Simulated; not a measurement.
# Charge state −3 of As_i (6-fold void) in AlAs (F-43m), part 2 of 2

Aim: the structure, spin and electronic states of As_i (6-fold void) in AlAs (F-43m) with charge −3. The model is a cell of 54 host atoms with 1 As put in.

Plane-wave PAW DFT, PBE; relaxation and single points of a defect supercell at fixed charge in a uniform background.

So far: The structure; Relaxing the atoms, PBE.

## Step 3: Single point on the relaxed structure

Level of this step: plane-wave PAW DFT, PBE; single point of a charged defect supercell on the structure relaxed with PBE; PAW set soft_1.

Defect states can disperse in a cell of this size, so the energy is taken again at a 2×2×2 shifted mesh, on the relaxed structure. This run also reports how far each state near the gap is spread, and the spin density at the nuclei.

The sampling is now a 2×2×2 shifted mesh.

The input, qm3_M2.point/input.yaml:

```yaml
crystal:
  checkpoint: "../qm3_M2.relax_smeared.run"
  host: checkpoint
total_charge: -3
basis:
  ecutwfc: 420
  xc_grid: 2
hamiltonian:
  xc: pbe
  pseudopotentials: { kind: paw, paw: { folder: soft_1 } }
kpoints:
  mp_grid: { grid: [2, 2, 2], shift: [0.5, 0.5, 0.5] }
magnetization:
  spin_polarized: true
  initial_magnetization: 2
  spin_locking: { lock_magnetization: hard }
scf:
  occupations: { method: fermi_dirac, width: 0.01 }
  max_iter: 60
output:
  forces: true
  eigenvalues: true
  charged_corrections:
    epsilon: 9.51
    static_epsilon: 11.54
    defect_position: [0.208333, 0.208333, 0.708333]
  eigenstates: { localisation: true }
  populations: true
  efg: {}
  band_densities: [{ bands: [v1, v1] }, { bands: [c1, c1] }]
  write_density: true
  write_potential: true
  volumetric_format: npy
  elf: true
checkpoint:
  read: "../qm3_M2.relax_smeared.run"
  write: "../qm3_M2.point.run"
  compress: false
  write_wavefunctions: false
  write_every: 100000
```

Launch:

```console
$ dft run input.yaml --threads 4 --pin off --max-ram 7536MiB --backend cpu --events-out ev --progress --plain --runs-dir out
```

Numbers of over 12 decimals in the logs are rounded to 6 here.

Output:

```text
[...]
crystal.checkpoint: the structure is that of <dir>, a `relax` run, at its step 18: its result, under pbe at a charge of -3 e; 55 atoms read, 0 with a starting moment; crystal.structure_sha256 for this input is
[...]
Crystal: 55 atoms, lattice volume = 1268.332 Å³
Basis set: ecut = 420 eV, 24933 PW (Γ), exchange–correlation on 180×180×180 points (8 copies of the dense FFT grid, shifted against one another)
Bands: 308, of which v1, the nominal top of the filled ones, is band 252 counted from 1 (251 counted from 0)
Symmetry: 1 space group operations
[...]
k-points: 4 of 8 (time reversal used)
[...]
Starting moments: Σ|m| = 2 μB on 55 of 55 sites; this step starts from the density that it was given
[...]
iter 1 solved again at ethr=1.50e-4 eV; its pass at ethr=3.10e-3 eV (dr2=7.56e-1 eV) is discarded
SCF iter   1: F=—  HF=-150485.203789 eV  |F-HF|=—  |Δ(HF+E_count)|=         —  Δρ=2.94e-3 (↑2.94e-3 ↓2.29e-3)  dr2=7.58e-1  dr2_m=9.59e-3  M=2.000 μB ∫|m|=2.087 μB  β_m=0.30  ethr=1.50e-4  ⟨swp⟩=4.0  Hψ=13032  notcnv=0
[...]
spin=Collinear: Kerker preconditioning applied to the charge; magnetization (m = ρ↑ − ρ↓) channel mixes plain (no charge-response kernel on spin).
SCF iter   2: F=—  HF=-150485.151240 eV  |F-HF|=—  |Δ(HF+E_count)|=   5.25e-2  Δρ=2.30e-3 (↑2.30e-3 ↓1.77e-3)  dr2=4.98e-1  dr2_m=5.53e-3  M=2.000 μB ∫|m|=2.081 μB  β_m=0.65  ethr=1.50e-4  ⟨swp⟩=1.5  Hψ=2529  notcnv=0
[...]
SCF iter  12: F=-150485.080330 eV  HF=-150485.080331 eV  |F-HF|=1.98e-8  |Δ(HF+E_count)|=   2.56e-8  Δρ=3.87e-7 (↑3.87e-7 ↓3.41e-7)  dr2=2.47e-8  dr2_m=3.15e-10  M=2.000 μB ∫|m|=2.071 μB  ethr=1.71e-11  ⟨swp⟩=7.5  Hψ=12705  notcnv=0
SCF 1 converged in 12 iterations: F = -150485.080330 eV  dr2 = 2.47e-8
[...]
SCF converged after 12 iterations
Stability checked in part: among states of this total moment the steps that led to this state did not find it unstable. No probe was made; neither looks for a lower state of another moment (fixed_total_moment; see scf.lower_state_search)
Magnetization: 2.0000 μB (253.0000 up, 251.0000 down)
Absolute magnetization: 2.0721 μB (∫|ρ↑−ρ↓|, with the PAW one-centre terms)
[...]
Per-site moments (μB) at R_I (Å): [(0.011591, 1.011178), (0.00160378, 1.015178), (0.00930678, 1.002854), [... 52 left out ...]
Free energy (F): -150485.080330 eV
[...]
Internal energy: -150485.076062 eV  (E = F + TS)
E sigma→0 (E₀):  -150485.078196 eV
Entropy (-TS):   -0.004269 eV (-0.078 meV/atom)
Fermi energy:    7.753349 (↑ 7.933010, ↓ 7.121284) eV
[...]
--- Forces (eV/Å), atoms counted from 1 ---
  atom   1  Al    -0.04401149     0.11660188    -0.11899462
  atom   2  As     0.11928205     0.07946208    -0.06089015
  [... 3 atoms left out ...]
  atom   6  As    -0.32388757    -0.22782085    -0.22741505
  [... 4 atoms left out ...]
  atom  11  Al    -0.04458527    -0.11849791     0.11702136
  atom  12  As     0.11915718    -0.06111681     0.07924868
  [... 6 atoms left out ...]
  atom  19  Al    -0.07557045    -0.06888503     0.07603346
  [... 3 atoms left out ...]
  atom  23  Al     0.21363918     0.23731300     0.23782340
  atom  24  As    -0.07436167    -0.40208819    -0.40226839
  [... 3 atoms left out ...]
  atom  28  As     0.13648801     0.08222690    -0.04904797
  atom  29  Al    -0.07599038     0.07429829    -0.06793124
  [... 25 atoms left out ...]
  atom  55  As    -0.09710478     0.40065983     0.39992740
  max |Σ_I F_I| component: 4.07e-6 eV/Å
--- PAW observables at the nuclei: V_zz in 10²¹ V/m², potentials from the cell's mean, atoms counted from 1 ---
  atom   1  Al V_zz =    -0.814678   η = 0.1701   by run symmetry: allowed
            electrostatic potential = -1227.260184 V   contact ρ = 10130.260888 e/Å³   contact ρ_s (e/Å³): all electrons +0.173818, valence +0.175832
  [... 8 lines on atoms farther from the defect left out ...]
  atom   6  As V_zz =    +3.624777   η = 0.4798   by run symmetry: allowed
[...]
atom  11  Al V_zz =    -0.814683   η = 0.1693   by run symmetry: allowed
[...]
atom  12  As V_zz =    -4.319949   η = 0.6059   by run symmetry: allowed
[...]
atom  19  Al V_zz =    +0.929996   η = 0.1016   by run symmetry: allowed
[...]
atom  23  Al V_zz =    +1.077451   η = 0.7112   by run symmetry: allowed
[...]
atom  24  As V_zz =   +23.989316   η = 0.2659   by run symmetry: allowed
[...]
atom  28  As V_zz =    +1.269599   η = 0.9744   by run symmetry: allowed
[...]
atom  29  Al V_zz =    +0.932830   η = 0.1016   by run symmetry: allowed
[...]
atom  55  As V_zz =   +24.064995   η = 0.2705   by run symmetry: allowed
[...]
--- Charged-cell corrections in eV (Makov–Payne, q = -3.000 e, ε = 9.510 of the electrons, 11.540 with the ions) ---
[...]
E_corr1          = +1.818078  (monopole, q²α_M/2εL)
  F Makov-Payne    = n/a  (the rows are of the electrons' constant alone; dft place-levels tells what screens the charge)
[...]
--- Band table (eV; the first three rows and the last of 8) ---
[...]
[... further k-points left out ...]
--- Löwdin populations: 55 sites ---
  site symbol       q [e]    m [muB]
     0     Al      2.6784     0.0501
     1     As     15.3456     0.0053
  [... 3 atoms left out ...]
     5     As     15.3172     0.0308
  [... 4 atoms left out ...]
    10     Al      2.6784     0.0501
    11     As     15.3456     0.0053
  [... 6 atoms left out ...]
    18     Al      2.6645     0.0247
  [... 3 atoms left out ...]
    22     Al      2.7272     0.1490
    23     As     15.3214     0.0171
  [... 3 atoms left out ...]
    27     As     15.3507     0.0078
    28     Al      2.6645     0.0248
  [... 25 atoms left out ...]
    54     As     15.3232     0.0140
  spilling = 0.003482 (of n_electrons = 504.000000)
--- Band densities, each state counted as filled ---
  window                                       electrons  max residual (eV)  cut levels
  bands: [v1, v1]                    1.000000 + 1.000000             1.5e-4           0
  bands: [c1, c1]                    1.000000 + 1.000000             1.8e-4           0
```

Wall time 9.3 min (4 threads of Arm Neoverse N1, shared host); peak memory 5.1 GiB.

Under PBE at a 2×2×2 shifted mesh the largest force component on this structure is 0.40 eV/Å, so it isn't at rest in these settings.

States next to the filling edge at the first k-point, on the run's own zero (eigenstates.tsv). The participation number counts the atoms that a state is spread over, of 55; bands count from 0.

| spin | band | energy (eV) | occupation | participation | largest share on | share |
| --- | --- | --- | --- | --- | --- | --- |
| down | 245 | 5.515 | 1.00 | 35.7 | As55 | 0.06 |
| down | 246 | 5.784 | 1.00 | 42.7 | As20 | 0.04 |
| down | 247 | 5.877 | 1.00 | 27.9 | As42 | 0.08 |
| down | 248 | 5.941 | 1.00 | 14.6 | As24 | 0.17 |
| down | 249 | 6.346 | 1.00 | 9.2 | As24 | 0.23 |
| down | 250 | 6.441 | 1.00 | 10.2 | As55 | 0.19 |
| down | 251 | 7.693 | 0.00 | 39.6 | Al23 | 0.07 |
| down | 252 | 7.815 | 0.00 | 41.9 | Al23 | 0.07 |
| down | 253 | 8.003 | 0.00 | 44.9 | Al43 | 0.04 |
| down | 254 | 8.027 | 0.00 | 43.6 | Al15 | 0.04 |
| down | 255 | 8.046 | 0.00 | 47.7 | Al15 | 0.04 |
| up | 250 | 6.405 | 1.00 | 10.7 | As55 | 0.19 |
| up | 251 | 7.424 | 1.00 | 31.0 | Al23 | 0.11 |
| up | 252 | 7.599 | 1.00 | 35.9 | Al23 | 0.07 |
| up | 253 | 7.903 | 0.95 | 48.8 | Al43 | 0.03 |
| up | 254 | 7.929 | 0.61 | 42.9 | Al15 | 0.04 |
| up | 255 | 7.937 | 0.41 | 46.1 | Al51 | 0.05 |
| up | 256 | 7.971 | 0.02 | 45.2 | Al43 | 0.04 |
| up | 257 | 8.132 | 0.00 | 48.6 | Al15 | 0.04 |
| up | 258 | 8.222 | 0.00 | 38.9 | Al37 | 0.05 |
| up | 259 | 8.227 | 0.00 | 40.5 | Al43 | 0.05 |
| up | 260 | 8.308 | 0.00 | 43.5 | Al7 | 0.05 |

Valence electrons by atom (Löwdin), nearest atoms first, with the excess over far atoms of the same element, which can also hold differences between inequivalent host sites (the log counts sites from 0):

| atom | distance from the centre (Å) | electrons | excess |
| --- | --- | --- | --- |
| As55 | 1.26 | 15.323 | -0.027 |
| Al29 | 2.27 | 2.664 | -0.018 |
| Al11 | 2.39 | 2.678 | -0.004 |
| As12 | 2.45 | 15.346 | -0.004 |
| As6 | 2.50 | 15.317 | -0.033 |
| Al23 | 2.73 | 2.727 | 0.045 |
| As24 | 3.48 | 15.321 | -0.029 |
| Al19 | 3.57 | 2.664 | -0.018 |

The atoms' spheres hold 0.47 of the 2 μB, none over 0.04 μB.

Isotropic hyperfine couplings from the contact spin densities (Fermi contact term with core polarisation, no dipolar part), the largest:

| atom | isotope | distance from the centre (Å) | contact spin density (e/Å³) | A (MHz) |
| --- | --- | --- | --- | --- |
| As6 | 75As | 2.50 | 1.97 | 112.1 |
| Al23 | 27Al | 2.73 | 1.10 | 94.6 |
| As36 | 75As | 4.78 | 1.66 | 94.4 |
| As22 | 75As | 3.81 | 1.66 | 94.3 |
| As42 | 75As | 6.09 | 1.57 | 89.2 |
| As40 | 75As | 5.53 | 1.36 | 77.6 |
| As54 | 75As | 6.14 | 1.36 | 77.6 |
| Al41 | 27Al | 5.25 | 0.873 | 75.4 |
| As14 | 75As | 5.46 | 1.02 | 57.9 |
| As10 | 75As | 3.72 | 1.02 | 57.8 |

Spin density in the ab plane at fractional z = 0.708, through the centre, with atoms of Al and As within 0.45 Å of it.

Ten even steps from '0' (-0.17 × 1e-2 e/Å³) to '9' (1.22 × 1e-2 e/Å³), each cell a mean:
```
1122234532122111111112111244323321
1123457996211111111111111378754442
1112346899410122111111110147875432
1011124566300133211112232002455421
0111001233200355321111234320123321
1111100122111333211111113322101221
2222111111111332100122211122211112
2221111222111222101232221111111111
1222111222211111111343222211111111
1121111122211111112233211221111111
1111111112111111122223211122211111
1111111111111112222222211122222111
1111111111111112222222222223222221
1111111111111111111122122111111111
1111111111111111001111111111001111
1111111111111111111111111111111211
2222111111111111112222222222222332
2222111111111121111222222221122233
1011111122211122221111111111111111
0012211123321112332111111000111110
1236632112221111222211245321111111
2345863111111111121111236643211111
1223321111111111111111112332111111
1110000011221111111122110000001111
```
Columns run along a (12.2 Å), rows up along b (12.2 Å). Atoms in or near the plane, at fractional coordinates: Al at (0.00, 0.00), Al at (0.00, 0.34), As at (0.08, 0.42), Al at (0.99, 0.67), As at (0.08, 0.75), Al at (0.34, 0.32), As at (0.40, 0.42), Al at (0.33, 0.67), As at (0.42, 0.74), Al at (0.65, 0.34), As at (0.75, 0.42), Al at (0.67, 0.66), As at (0.75, 0.74).

ELF in the ab plane at fractional z = 0.708, through the centre, with atoms of Al and As within 0.45 Å of it. It is the smooth field of the valence electrons, not physical close to the nuclei.

Ten even steps from '0' (0.02) to '9' (0.90), each cell a mean:
```
0355457741256642012467511577555520
6653223443345421000023443345322346
9997311135899863100014689975310148
8888741113689887520025788987410147
7645675323577656764125776567642246
8742478753687523688535886325776458
9986579983489854689954798645799636
4898778983038987789961279977799820
1366555663102677667751015776677630
7764211124677643222234666532222346
9997410014799974100025899862000147
7888752003688887520025788876310136
7644676313676446764225776457752246
8742378743787523788646886325787458
9986579985599865789943799756899735
4898777885148887789940169977799720
0256433453001454335641014665556520
7653111356522565321134677531111356
9996213678876788874214899863100258
8887523677776677777523688877410257
7545653466566556656653466556763257
8643675457666555555775467534787558
9976688657887754567888568866799757
5887789855899853247899746987789821
```
Columns run along a (12.2 Å), rows up along b (12.2 Å). Atoms in or near the plane, at fractional coordinates: Al at (0.00, 0.00), Al at (0.00, 0.34), As at (0.08, 0.42), Al at (0.99, 0.67), As at (0.08, 0.75), Al at (0.34, 0.32), As at (0.40, 0.42), Al at (0.33, 0.67), As at (0.42, 0.74), Al at (0.65, 0.34), As at (0.75, 0.42), Al at (0.67, 0.66), As at (0.75, 0.74).

ELF of down spins in the ab plane at fractional z = 0.708, through the centre, with atoms of Al and As within 0.45 Å of it. It is the smooth field of the valence electrons, not physical close to the nuclei.

Ten even steps from '0' (0.02) to '9' (0.90), each cell a mean:
```
0355567851256642012466511587655520
6653223443345421000023543344321246
9997410125899863100014689975200148
8888741014789887520024788987410147
7645676323677656764125776567642247
8742478854687523688636886325786458
9986579983489854689954798645799636
4898778983038987789961279977799820
1366555663102677667751015776677630
7764211124677643222234666532222346
9997410014799974100025899862000147
7888752003678887520025788876310136
7644676313676446764225775456652246
8742378743787523788646886325787558
9986579985699865789943899755899735
4898767885148876689940269877799720
0256433453001454335641014665556520
7753111356522565321134677531111356
9996213678876788874214899863100258
8887523677776677777523688887410257
7545653466566556655653466456763257
8633675457666555555775467434787558
9976688657887754567888568866799757
5887789855899853246899747987789821
```
Columns run along a (12.2 Å), rows up along b (12.2 Å). Atoms in or near the plane, at fractional coordinates: Al at (0.00, 0.00), Al at (0.00, 0.34), As at (0.08, 0.42), Al at (0.99, 0.67), As at (0.08, 0.75), Al at (0.34, 0.32), As at (0.40, 0.42), Al at (0.33, 0.67), As at (0.42, 0.74), Al at (0.65, 0.34), As at (0.75, 0.42), Al at (0.67, 0.66), As at (0.75, 0.74).

From the caveats of place-levels on the PBE run of this state at a 2×2×2 shifted mesh, each cut to its opening words:

- charge −3 (2 μB): it parts from the run at its places by a charge that spreads by about 3.1 Å along one vector (1.7 Å or more is wide), by its potential at epsilon 9.51, taken [...]
- charge −3 (2 μB): the host's ions (past the first shell or, of a walk that freed a part, those that it held) aren't shown at rest: they stand up to 0.621 Å off their sites, 0.53 [...]
- charge −3 (2 μB): the far atoms show a dipole or second moment of the defect's charge, for which the correction takes or leaves out 0.262 eV: further moments aren't read, and [...]
- charge −3 (2 μB): its displacements don't fall off away from the defect: farther atoms stand 0.042 Å off the host's places
- charge −3 (2 μB): its moments are held at its close (magnetization.spin_locking), by a field of 0.180 eV a Bohr magneton, and its energy and levels are of the state that this [...]

## Step 4: What came out

```yaml
charge: −3
total_moment: 2.00 μB, locked in the input
energy_over_the_lowest_state_of_this_charge_uncorrected: 0.05 eV
energy_gained_in_the_first_finished_relaxation_of_this_state_as_set_up: 3.86 eV, from the start as set up
largest_displacement_from_the_places_given_at_the_start: 1.32 Å
neighbours_of_as55: Al 2.40, Al 2.53, Al 2.53, As 2.64, As 2.88, As 3.39, As 3.39 Å
states_at_the_filling_edge: filled in part
```

**Reading.** At charge −3 the cell relaxes by 3.86 eV from its start (a figure that depends in part on that start) in its first finished relaxation; after the last one (PBE) atoms stand up to 1.32 Å from the places given at the start. place-levels (PBE) holds charge −3 at 2 μB (lowest) and 0 μB (0.13 eV over the lowest). Another run of this charge, with another spin or start, lies 0.05 eV lower under PBE at a 2×2×2 shifted mesh, a margin that sampling or further relaxation can turn. The energy fell by 3.856 eV from the randomly displaced start; against the sites as typed, As24 ends farthest off, by 1.32 Å, once the mean shift is taken out. As55 ends 1.26 Å from where it was put, so the defect's name tells the start alone. Against a neutral run at the same places, place-levels reads the difference in charge as wide (3.10 Å where it is widest against the cell, wide from 1.72 Å); the carrier so read can be that of either run. Under PBE at a 2×2×2 shifted mesh, some levels at the filling edge are filled in part, under a smearing of 0.01 eV. Under PBE the spin or a carrier reads as spread out; as far as it is, those hyperfine couplings shrink as the cell grows and aren't those of a centre alone. Limits: PBE makes the gap too small and tends to spread out bound carriers; force components of up to 0.40 eV/Å remain in a run at the final settings.

[Logs are printed without paths, hosts, clocks, repeated set-up lines and the standing remarks that a program may print on its own settings, such as how far it seeks lower states.]

[Hosts, paths, dates, database ids (printed as entryN), source tags and the programs' standing remarks are cut or masked in the printed files.]

[A defect's name tells the site on which it was built; relaxed atoms can leave that site.]

[For some hosts the program warned that the k-mesh of the response run may be too coarse for force constants and the static dielectric constant; such warnings are not shown here.]
